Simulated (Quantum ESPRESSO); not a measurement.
# Calculated records

```cif
data_cr3te4
_symmetry_space_group_name_H-M 'C2/m'
_symmetry_Int_Tables_number 12
_cell_length_a 14.2518
_cell_length_b 4.0026
_cell_length_c 6.9840
_cell_angle_alpha 90.000
_cell_angle_beta 118.066
_cell_angle_gamma 90.000
_cell_volume 351.55
loop_
_atom_site_label
_atom_site_type_symbol
_atom_site_symmetry_multiplicity
_atom_site_Wyckoff_symbol
_atom_site_fract_x
_atom_site_fract_y
_atom_site_fract_z
_atom_site_occupancy
Cr1 Cr 2 a 0.00000 0.00000 0.00000 1
Cr2 Cr 4 i 0.24067 0.50000 0.72285 1
Te1 Te 4 i 0.13333 0.50000 0.97337 1
Te2 Te 4 i 0.37739 0.50000 0.54784 1
_calc_subject 'Cr3Te4: parallel and opposed starts'
_calc_method 'LDA with U = 3.5 eV on Cr d (ortho-atomic projectors); plane waves with GBRV 1.5 LDA potentials, no spin-orbit coupling, projections on orthogonalised atomic orbitals (and 2 further levels or steps)'
_calc_program 'Quantum ESPRESSO 7.5'
_calc_settings_of_one_run 'GBRV 1.5 LDA, potential files Te: te_lda_v1.uspp.F.UPF, Cr: cr_lda_v1.5.uspp.F.UPF, cutoff 544.23 eV, 6×6×6 k-mesh, 53 bands, fermi-dirac occupations, smearing width 0.05 eV, collinear spin, SCF threshold 1.40e-8, Hubbard form dudarev, Hubbard projectors ortho-atomic, starting moments 3 3 3 0 0 0 0 μB'
_calc_cost '5 runs, 17 min in all on 4 MPI ranks of Intel Xeon Platinum 8488C (Sapphire Rapids), shared host (the runs of this entry)'
_calc_notes 'Only these 3 starts were compared; other wavevectors, canted and longer-period orders were not.'
_calc_lowest_state_found 'ferromagnetic (from ferro +++)'
_calc_largest_site_moment '3.68 μB'
_calc_next_state_with_moments 'ferrimagnetic, 124 meV a seeded atom higher'
_calc_j_of_the_weightiest_shell '54.3 meV'
```

[Logs and program files are shortened in this print: banners, set-up blocks, solver, clock and traceback lines can be left out without a mark of their own.]

[Logs are printed without paths, hosts, clocks, repeated set-up lines and the standing remarks that a program may print on its own settings, such as how far it seeks lower states.]

[Hosts, paths, dates, database ids (printed as entryN), source tags and the programs' standing remarks are cut or masked in the printed files.]

[Where a cell is said to come from a database of computed structures, the database is the Materials Project.]
